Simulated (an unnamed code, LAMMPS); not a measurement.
# Amorphous carbon (111 atoms): cheaper and dearer calculations compared

Aim: see how far forces, energy and pressure of amorphous carbon (111 atoms) move when the settings change, and what each change costs. A setting counts as converged where the r.m.s. difference of forces stays under 1 % of the r.m.s. force.

Calculated with the unnamed code; Kohn-Sham DFT, PBE, PAW (set soft_2), plane waves.

## 1. The starting structure

The cell holds 111 atoms: 111 C. Cell: a = 9.804 Å, b = 9.804 Å, c = 9.804 Å, α = 90.0°, β = 90.0°, γ = 90.0°. 111 atoms (111 C) placed at random at 2.35 g/cm³, melted at 6000 K for 10 ps at fixed volume with the Tersoff potential (Tersoff, Phys. Rev. B 39, 5566 (1989)). Quenched from 6000 K to 500 K at 200 K/ps and fixed volume, held 5 ps.

Before any run, some limits are plain. The quench rate of 200 K/ps is many orders above laboratory rates, so the cell is likely richer in defects and strain than a real sample. The network of bonds at the start is that of the classical potential that made the cell, and needn't be the one that DFT or experiment would give.

## 2. How the cell was made

A classical potential supplies the starting structure, since it reaches far longer times than DFT.

This step: classical MD, Tersoff potential (Tersoff, Phys. Rev. B 39, 5566 (1989)) (LAMMPS 22 Jul 2025 - Update 4).

Input file in.lmp:

```
# melt-quench of C111
units metal
atom_style atomic
boundary p p p
region box block 0 9.8044 0 9.8044 0 9.8044
create_box 1 box
mass 1 12.0110   # C
create_atoms 1 random 111 765942 NULL overlap 1.47 maxtry 2000
pair_style tersoff
pair_coeff * * SiCGe.tersoff C
neigh_modify delay 0 every 1 check yes
thermo_style custom step time temp pe press density
thermo_modify norm yes
timestep 0.0005
thermo 100
min_style cg
minimize 1e-4 1e-4 200 2000
reset_timestep 0
velocity all create 6000 765943 mom yes dist gaussian
fix lim all nve/limit 0.05
fix lan all langevin 6000 6000 0.05 765944 zero yes
thermo 500
run 1000 post no
unfix lim
unfix lan
thermo 3333
fix md all nvt temp 6000 6000 0.05
run 20000 post no
unfix md
thermo 5500
fix md all nvt temp 6000 500 0.05
run 55000 post no
unfix md
thermo 5000
fix md all nvt temp 500 500 0.05
run 10000 post no
unfix md
write_dump all custom glass.dump id type xs ys zs modify sort id
```

Launch:

```console
$ lmp -in in.lmp -log none -nocite
```

Numbers of over 12 decimals in the logs are rounded to 6 here.

Output:

```text
LAMMPS (22 Jul 2025 - Update 4)
Created orthogonal box = (0 0 0) to (9.8044 9.8044 9.8044)
Created 111 atoms
   Step          Time           Temp          PotEng         Press         Density
         0   0              0             -3.0276114     -134944.71      2.3490277
        35   0.0175         0             -5.5040425     -27441.023      2.3490277
35 steps with 111 atoms
Minimization stats:
  Stopping criterion = energy tolerance
  Energy initial, next-to-last, final =
     -3.02761139223037  -5.50403234412689  -5.50404252120446
  Force two-norm initial, final = 97.239815 31.978879
  Iterations, force evaluations = 35 56
   Step          Time           Temp          PotEng         Press         Density
         0   0              6000          -5.5040425      69245.203      2.3490277
       500   0.25           6827.174      -5.5690326      149830.03      2.3490277
[... 5 lines left out ...]
      6666   3.333          6587.4176     -5.7091328      95125.349      2.3490277
      9999   4.9995         5896.9499     -5.7817199      149369.23      2.3490277
     13332   6.666          5967.1707     -5.848597       113479.57      2.3490277
     16665   8.3325         5491.2954     -5.8195045      115287.8       2.3490277
     19998   9.999          6489.1144     -5.8674319      53305.676      2.3490277
[... 1 line left out ...]
20000 steps with 111 atoms
   Step          Time           Temp          PotEng         Press         Density
[... 12 lines left out ...]
55000 steps with 111 atoms
   Step          Time           Temp          PotEng         Press         Density
     76000   38             510.46512     -6.8401465     -103171.01      2.3490277
     80000   40             472.99611     -6.84317       -104093.57      2.3490277
     85000   42.5           445.62229     -6.8332972     -106736.34      2.3490277
     86000   43             471.42552     -6.8416113     -117095.98      2.3490277
10000 steps with 111 atoms
```

## 3. Plane-wave single point

The first run fixes the reference, at a cutoff of 420 eV.

Input file input.yaml:

```yaml
crystal:
  lattice:
    - [9.8044, 0.0, 0.0]
    - [0.0, 9.8044, 0.0]
    - [0.0, 0.0, 9.8044]
  atoms:
    - { symbol: C, position: [0.99617, 0.12833, 0.98269] }
    - { symbol: C, position: [0.89922, 0.88274, 0.27263] }
    - { symbol: C, position: [0.80427, 0.64381, 0.31798] }
    - { symbol: C, position: [0.49968, 0.12912, 0.03332] }
    - { symbol: C, position: [0.88984, 0.64017, 0.45246] }
    - { symbol: C, position: [0.64699, 0.44686, 0.5304] }
    - { symbol: C, position: [0.90113, 0.11494, 0.7121] }
    - { symbol: C, position: [0.04837, 0.86574, 0.77701] }
    - { symbol: C, position: [0.80151, 0.98135, 0.63409] }
    - { symbol: C, position: [0.7205, 0.33033, 0.93492] }
    - { symbol: C, position: [0.14403, 0.09053, 0.91686] }
    - { symbol: C, position: [0.34649, 0.01799, 0.21437] }
    - { symbol: C, position: [0.8811, 0.36408, 0.61196] }
    - { symbol: C, position: [0.55933, 0.4524, 0.10516] }
    - { symbol: C, position: [0.4707, 0.07669, 0.55242] }
    - { symbol: C, position: [0.89372, 0.8856, 0.98435] }
    - { symbol: C, position: [0.86158, 0.65951, 0.18512] }
    - { symbol: C, position: [0.29214, 0.73636, 0.01196] }
    - { symbol: C, position: [0.36402, 0.87113, 0.27288] }
    - { symbol: C, position: [0.95066, 0.64596, 0.88695] }
    - { symbol: C, position: [0.02177, 0.31587, 0.38229] }
    - { symbol: C, position: [0.31226, 0.88143, 0.42323] }
    - { symbol: C, position: [0.4996, 0.4129, 0.84985] }
    - { symbol: C, position: [0.59069, 0.46777, 0.3998] }
    - { symbol: C, position: [0.75548, 0.86262, 0.04381] }
    - { symbol: C, position: [0.00701, 0.96264, 0.20375] }
    - { symbol: C, position: [0.47674, 0.37042, 0.34365] }
    - { symbol: C, position: [0.01619, 0.56326, 0.45304] }
    - { symbol: C, position: [0.52255, 0.82747, 0.91475] }
    - { symbol: C, position: [0.66801, 0.34726, 0.06868] }
    - { symbol: C, position: [0.11927, 0.00902, 0.29657] }
    - { symbol: C, position: [0.4532, 0.73103, 0.01106] }
    - { symbol: C, position: [0.82704, 0.69588, 0.58575] }
    - { symbol: C, position: [0.44903, 0.56084, 0.64604] }
    - { symbol: C, position: [0.87198, 0.12556, 0.8632] }
    - { symbol: C, position: [0.87271, 0.4539, 0.73118] }
    - { symbol: C, position: [0.99949, 0.41654, 0.49608] }
    - { symbol: C, position: [0.34494, 0.43427, 0.67927] }
    - { symbol: C, position: [0.26875, 0.6877, 0.53817] }
    - { symbol: C, position: [0.90541, 0.8845, 0.42729] }
    - { symbol: C, position: [0.45163, 0.46032, 0.98815] }
    - { symbol: C, position: [0.61666, 0.58411, 0.14756] }
    - { symbol: C, position: [0.60365, 0.5464, 0.64252] }
    - { symbol: C, position: [0.28382, 0.46636, 0.02932] }
    - { symbol: C, position: [0.97659, 0.23669, 0.08786] }
    - { symbol: C, position: [0.76149, 0.61718, 0.07692] }
    - { symbol: C, position: [0.75263, 0.45434, 0.84316] }
    - { symbol: C, position: [0.37835, 0.19994, 0.55371] }
    - { symbol: C, position: [0.14078, 0.33092, 0.28483] }
    - { symbol: C, position: [0.9426, 0.8035, 0.86848] }
    - { symbol: C, position: [0.15304, 0.93142, 0.4186] }
    - { symbol: C, position: [0.55054, 0.14677, 0.30882] }
    - { symbol: C, position: [0.31334, 0.48031, 0.18861] }
    - { symbol: C, position: [0.07116, 0.8072, 0.62909] }
    - { symbol: C, position: [0.76756, 0.85482, 0.20465] }
    - { symbol: C, position: [0.12121, 0.27387, 0.63668] }
    - { symbol: C, position: [0.90166, 0.23298, 0.34208] }
    - { symbol: C, position: [0.57938, 0.07096, 0.6763] }
    - { symbol: C, position: [0.16795, 0.94433, 0.84857] }
    - { symbol: C, position: [0.86829, 0.22615, 0.18887] }
    - { symbol: C, position: [0.64064, 0.92388, 0.97175] }
    - { symbol: C, position: [0.55649, 0.06137, 0.42641] }
    - { symbol: C, position: [0.46369, 0.09781, 0.18919] }
    - { symbol: C, position: [0.66784, 0.95495, 0.68744] }
    - { symbol: C, position: [0.5124, 0.80146, 0.24754] }
    - { symbol: C, position: [0.36849, 0.2659, 0.40503] }
    - { symbol: C, position: [0.40507, 0.18944, 0.91937] }
    - { symbol: C, position: [0.51835, 0.69877, 0.13714] }
    - { symbol: C, position: [0.60319, 0.18624, 0.77191] }
    - { symbol: C, position: [0.12685, 0.70756, 0.24029] }
    - { symbol: C, position: [0.25286, 0.20795, 0.94646] }
    - { symbol: C, position: [0.65321, 0.24684, 0.30187] }
    - { symbol: C, position: [0.39331, 0.6897, 0.61081] }
    - { symbol: C, position: [0.64659, 0.86091, 0.29993] }
    - { symbol: C, position: [0.24438, 0.22955, 0.31009] }
    - { symbol: C, position: [0.40489, 0.92607, 0.54676] }
    - { symbol: C, position: [0.09735, 0.30545, 0.12816] }
    - { symbol: C, position: [0.78932, 0.94459, 0.49198] }
    [... 27 atom lines left out ...]
    - { symbol: C, position: [0.22396, 0.16474, 0.59156] }
    - { symbol: C, position: [0.44952, 0.82039, 0.65562] }
    - { symbol: C, position: [0.81035, 0.581, 0.93159] }
    - { symbol: C, position: [0.96602, 0.23933, 0.64522] }
    - { symbol: C, position: [0.03871, 0.88324, 0.50568] }
    - { symbol: C, position: [0.47372, 0.26885, 0.80337] }
kpoints:
  mp_grid: { grid: [2, 2, 2] }
hamiltonian:
  xc: pbe
scf:
  occupations: { method: fermi_dirac, width: 0.025 }
output:
  forces: true
  stress: true
  populations: true
  dos:
    method: { smearing: { sigma: 0.15 } }
    de: 0.1
    projected: { site_lists: { C: [C] } }
  eigenvalues: true
  write_density: true
  write_potential: true
  volumetric_format: npy
```

Launch:

```console
$ dft run input.yaml --threads 4 --pin off --max-ram 8192MiB --backend cpu --events-out ev --progress --plain --runs-dir out
```

Output:

```text
Engine: dft, aarch64-unknown-linux-gnu
Pseudopotentials: kind: paw
Pseudopotential: C, paw, valence charge 4, recommended cutoff 420 eV (normal), C.paw
[... 5 lines on functional and potentials left out ...]
Crystal: 111 atoms, lattice volume = 942.460 Å³
Basis set: ecut = 420 eV, 18349 PW (Γ), exchange–correlation on 144×144×144 points (8 copies of the dense FFT grid, shifted against one another)
Bands: 333, of which v1, the nominal top of the filled ones, is band 222 counted from 1 (221 counted from 0)
Symmetry: 1 space group operations
Space group: P1 (ITA 1), of the structure as read, at distance tolerance 9.8e-5 Å
k-points: 8
[... 3 lines on functional and potentials left out ...]
Initial density: superposition of atomic densities (neutral atoms: chi_scale 0, normalization atom), corrected by the library's trained network
Initial wavefunctions: pseudopotential atomic-orbital guess
Functional: x = pbe(κ = 0.804, μ = 0.219515), c = pbe(β = 0.066725)
SCF iter   1: F=—  HF=-27738.225968 eV  |F-HF|=—  |Δ(HF+E_count)|=         —  Δρ=1.55e-2  dr2=3.66e0  ethr=1.77e-3  ⟨swp⟩=6.0  Hψ=11452  notcnv=0  defer=557
preconditioner: auto → LDOS  [metal: Δε(μ)=0.016 eV  Ē_g=13.596 eV  σ=0.025 eV  W_gap=0.16  n_scr=250 (ndim 8)  ℏωp=25.5 eV  f_vac=0.019  D(μ)=23.98/eV (n_scr^D=170)  β→1.0]
SCF iter   2: F=—  HF=-27737.850968 eV  |F-HF|=—  |Δ(HF+E_count)|=   3.75e-1  Δρ=6.38e-3  dr2=5.54e-1  ethr=8.24e-4  ⟨swp⟩=3.0  Hψ=4459  notcnv=0  defer=764
SCF iter   3: F=—  HF=-27737.782390 eV  |F-HF|=—  |Δ(HF+E_count)|=   6.86e-2  Δρ=2.91e-3  dr2=1.54e-1  ethr=1.25e-4  ⟨swp⟩=2.0  Hψ=3445  notcnv=0  defer=764
SCF iter   4: F=—  HF=-27737.768785 eV  |F-HF|=—  |Δ(HF+E_count)|=   1.36e-2  Δρ=1.30e-3  dr2=2.60e-2  ethr=3.47e-5  ⟨swp⟩=2.4  Hψ=3031  notcnv=0  defer=764
SCF iter   5: F=—  HF=-27737.766725 eV  |F-HF|=—  |Δ(HF+E_count)|=   2.06e-3  Δρ=7.05e-4  dr2=8.04e-3  ethr=5.86e-6  ⟨swp⟩=2.2  Hψ=3038  notcnv=0  defer=764
SCF iter   6: F=—  HF=-27737.766148 eV  |F-HF|=—  |Δ(HF+E_count)|=   5.77e-4  Δρ=3.83e-4  dr2=2.30e-3  ethr=1.81e-6  ⟨swp⟩=2.0  Hψ=2964  notcnv=0  defer=764
SCF iter   7: F=—  HF=-27737.765998 eV  |F-HF|=—  |Δ(HF+E_count)|=   1.50e-4  Δρ=2.13e-4  dr2=7.77e-4  ethr=5.18e-7  ⟨swp⟩=2.0  Hψ=3076  notcnv=0  defer=764
SCF iter   8: F=—  HF=-27737.765951 eV  |F-HF|=—  |Δ(HF+E_count)|=   4.70e-5  Δρ=9.32e-5  dr2=1.44e-4  ethr=1.75e-7  ⟨swp⟩=2.0  Hψ=2407  notcnv=0  defer=764
SCF iter   9: F=—  HF=-27737.765943 eV  |F-HF|=—  |Δ(HF+E_count)|=   8.07e-6  Δρ=3.49e-5  dr2=1.72e-5  ethr=3.23e-8  ⟨swp⟩=2.1  Hψ=3013  notcnv=0  defer=764
SCF iter  10: F=—  HF=-27737.766966 eV  |F-HF|=—  |Δ(HF+E_count)|=   1.02e-3  Δρ=1.43e-5  dr2=3.16e-6  ethr=3.87e-9  ⟨swp⟩=1.8  Hψ=2956  notcnv=0  defer=764
SCF iter  11: F=—  HF=-27737.766966 eV  |F-HF|=—  |Δ(HF+E_count)|=   1.79e-7  Δρ=5.85e-6  dr2=4.60e-7  ethr=7.11e-10  ⟨swp⟩=2.1  Hψ=2963  notcnv=0  defer=764
SCF iter  12: F=-27737.766965 eV  HF=-27737.766965 eV  |F-HF|=4.72e-8  |Δ(HF+E_count)|=   4.12e-8  Δρ=2.15e-6  dr2=6.39e-8  ethr=2.25e-11  ⟨swp⟩=23.9  Hψ=22952  notcnv=0
SCF 1 converged in 12 iterations: F = -27737.766965 eV  dr2 = 6.39e-8
  greatest PAW one-centre occupation: 0.685 electrons in one spin orbital (limit 2), on the C atom at site 105 (counted from 0), in its partial waves of l = 0
SCF converged after 12 iterations
Free energy (F): -27737.766965 eV
Harris-Foulkes:  -27737.766965 eV  (|F-HF|=4.72e-8)
Internal energy: -27737.708307 eV  (E = F + TS)
E sigma→0 (E₀):  -27737.737636 eV
Entropy (-TS):   -0.058659 eV (-0.528 meV/atom)
Fermi energy:    7.572391 eV
--- Per-component energies (eV) ---
  E_band       = -424.268537
  E_kinetic    = 9698.023835
  E_local      = -14114.710451  (includes V_loc(G=0)·N_el)
  E_nonlocal   = 2952.652515
  E_hartree    = 4097.115887
  E_xc         = -5222.477077
  E_vxc        = -6463.078250  (∫ρ·V_xc dr)
  E_paw        = -10975.623606  (= ΣΔE_a)
  E_vpaw       = -691.389958  (= ΣTr[D̂ρ^β])
  E_aug_tail   = 0.000786  (compensation charges beyond the density's cutoff)
  E_ewald      = -14172.690196
  E_smearing   = -0.058659  (= −TS)
  E_closure    = -0.000000  (closes the sum)
  Σ components = -27737.766965   (vs F -27737.766965, Δ=0.00e0)
--- Forces (eV/Å), atoms counted from 1 ---
  atom   1  C     -0.95773468    -2.03012591    -3.09191904
  atom   2  C      0.35290463     2.69293246     0.31028461
  atom   3  C     -1.23969500    -4.46500739     2.10954526
  atom   4  C     -2.26221786     1.07751141    -1.44375835
  atom   5  C     -3.61194194     1.02155302     1.51972157
  atom   6  C      2.18086684    -1.85365798     1.14026666
  atom   7  C     -1.33760904    -1.62285689     0.19570838
  atom   8  C     -0.05812388    -1.07052365     1.23288228
  atom   9  C      1.10822883     3.51102814     0.67115958
  atom  10  C      0.19199152    -0.51696938     1.06384329
  atom  11  C      1.58395947     0.58540559     0.28112701
  atom  12  C     -1.01472852     0.42105271     1.69014937
  atom  13  C      1.97430252    -0.29433542    -1.41308343
  atom  14  C     -3.60983255    -0.72395005    -1.52170794
[...]
atom 110  C      1.88752458     0.79228491    -3.27493591
  atom 111  C      1.04557512    -1.95854120    -0.18078882
  max |Σ_I F_I| component: 1.60e-4 eV/Å
--- Stress (GPa, compression-positive) ---
      -26.231691      -5.273308       1.747351
       -5.273309     -17.843170      -3.310917
        1.747350      -3.310917     -22.092209
  P = ⅓ Tr σ = -22.0557 GPa (-220.557 kbar)
--- Band table (eV; the first three rows and the last of 8) ---
  k-point 0: bands = ["-11.9538", "-11.3215", "-11.1733", "-11.0743", [... 317 levels ...], "16.1087", "16.1309", "16.2325", "16.2460", "16.3149", "16.3780", "16.4863", "16.5203", "16.5582", "16.6235", "16.6596", "16.6746"]
[...]
--- Löwdin populations: 111 sites ---
  site symbol       q [e]
     0      C      3.9403
     1      C      3.9720
     2      C      3.9638
[...]
110      C      3.9546
  spilling = 0.007413 (of n_electrons = 444.000000)
```

The job ended after 2 min (4 threads of Arm Neoverse V2, shared host; peak memory 6.6 GiB; 7.7 min of CPU time).

Reading the cycles: dr2 is the Hartree energy of the density residual (eV), the measure of convergence; HF is the Harris–Foulkes estimate of the energy, which meets the free energy F at convergence.

The run gave:

```
free energy                             : -27737.7670 eV
free energy per atom                    : -249.8898 eV/atom
SCF cycles                              : 12
pressure                                : -22.06 GPa
r.m.s. force component                  : 1.651 eV/Å
longest force                           : 5.655 eV/Å
Fermi energy                            : 7.572 eV
levels partly filled by over 2 per cent : 20
spilling of the projection              : 0.007413
```

The r.m.s. force component of 1.7 eV/Å and the pressure of -22 GPa set the scale for the differences below.

## 4. Support functions high

The cell is solved in localised support functions. The level high gives here a grid of 60×60×60 points and a radius of 3.91 Å.

This step: Kohn-Sham DFT, PBE, PAW (set soft_2), localised support functions (high) (unnamed code).

input.yaml, the sections that differ from step 3:

```yaml
scf:
  occupations: { method: fermi_dirac, width: 0.025 }
  eigensolver: { kind: { support_functions: { accuracy: high } } }
  max_iter: 150
output:
  forces: true
  stress: true
  eigenvalues: true
# crystal, kpoints, hamiltonian: as in step 3
```

Output:

```text
Warning: scf.eigensolver.kind.support_functions: disabling space-group detection — the functions' gradient is summed over unrotated k-points, so no spatial operation reduces the k-mesh or symmetrises the density; time reversal is kept, so that k and −k are solved as one point where they differ and the mesh holds both, and exact exchange and, on two spinor components, a DFT+U term hold to it where the run has them: [...]
settings of this run that can trade accuracy for cost: scf.eigensolver.kind.support_functions [...]
[...]
Crystal: 111 atoms, lattice volume = 942.460 Å³
Basis set: ecut = 420 eV, 18349 PW (Γ), exchange–correlation on 150×150×150 points (8 copies of the dense FFT grid, shifted against one another)
Bands: 267, of which v1, the nominal top of the filled ones, is band 222 counted from 1 (221 counted from 0)
Symmetry: 1 space group operations
k-points: 8
[...]
Eigensolver: Support functions (high, 60×60×60 points, laid for a spacing of at most 0.176269 Å, radius 3.911867 Å, 1 species' potentials softened for the grid, 1 wholly corrected for its errors in the mean over positions, 1 with the egg-box correction, energy correction by stochastic trace)
[...]
SCF iter   1: F=—  HF=-27737.548674 eV  |F-HF|=—  |Δ(HF+E_count)|=         —  Δρ=9.54e-2  dr2=8.47e1  ethr=1.00e-1
[...]
SCF iter  20: F=—  HF=-27738.154914 eV  |F-HF|=—  |Δ(HF+E_count)|=   7.58e-5  Δρ=1.07e-6  dr2=2.54e-8  ethr=1.36e-11  κ⁻¹=1.2e-3(r=7)
SCF iter  21: F=-27738.154982 eV  HF=-27738.154982 eV  |F-HF|=9.71e-10  |Δ(HF+E_count)|=   6.87e-5  Δρ=6.35e-7  dr2=7.90e-9  ethr=5.71e-12
SCF 1 converged in 21 iterations: F = -27738.156851 eV  dr2 = 7.90e-9
[...]
SCF converged after 21 iterations
Stability not checked: this state was not tested for a lower state beside it, because the mixer in use, unlike msr1, does not test its closes by its own steps (another_mixer; see scf.mixing.algorithm and scf.lower_state_search)
Free energy (F): -27738.156851 eV
[...]
Internal energy: -27738.098191 eV  (E = F + TS)
E sigma→0 (E₀):  -27738.127521 eV
Entropy (-TS):   -0.058660 eV (-0.528 meV/atom)
Fermi energy:    7.571751 eV
[...]
Σ components = -27738.156851   (vs F -27738.156851, Δ=0.00e0)
--- Forces (eV/Å), atoms counted from 1 ---
  atom   1  C     -0.95807447    -2.03023980    -3.09197069
  atom   2  C      0.35260244     2.69258685     0.30980758
  atom   3  C     -1.23813414    -4.46440258     2.10794566
  atom   4  C     -2.26183205     1.07695388    -1.44423551
[...]
atom 111  C      1.04545677    -1.95807466    -0.18073554
  max |Σ_I F_I| component: 1.41e-4 eV/Å
--- Stress (GPa, compression-positive) ---
      -26.253537      -5.273585       1.748253
       -5.273585     -17.860603      -3.311815
        1.748252      -3.311815     -22.109709
  P = ⅓ Tr σ = -22.0746 GPa (-220.746 kbar)
--- Band table (eV; the first three rows and the last of 8) ---
[...]
```

Run time: 7.1 min. Hardware: 4 threads; peak memory 4 GiB; 27 min of CPU time.

The program notes that the band table was not solved further than the SCF left it and it switched symmetry off.

Keys that differ from the reference: support_functions.accuracy = "high" and scf.max_iter = 150.

Forces differ from the reference by 0.80 meV/Å r.m.s., 0.048 % of their size, well within a tolerance of 1 %; the energy by -3.5 meV/atom. It took 7.1 min and 21 cycles; the reference's time can't be set against it, since the two runs asked for unlike analyses.

(Continued in part 2 of 3.)

[Logs are printed without paths, hosts, clocks, repeated set-up lines and the standing remarks that a program may print on its own settings, such as how far it seeks lower states.]

[Hosts, paths, dates, database ids (printed as entryN), source tags and the programs' standing remarks are cut or masked in the printed files.]
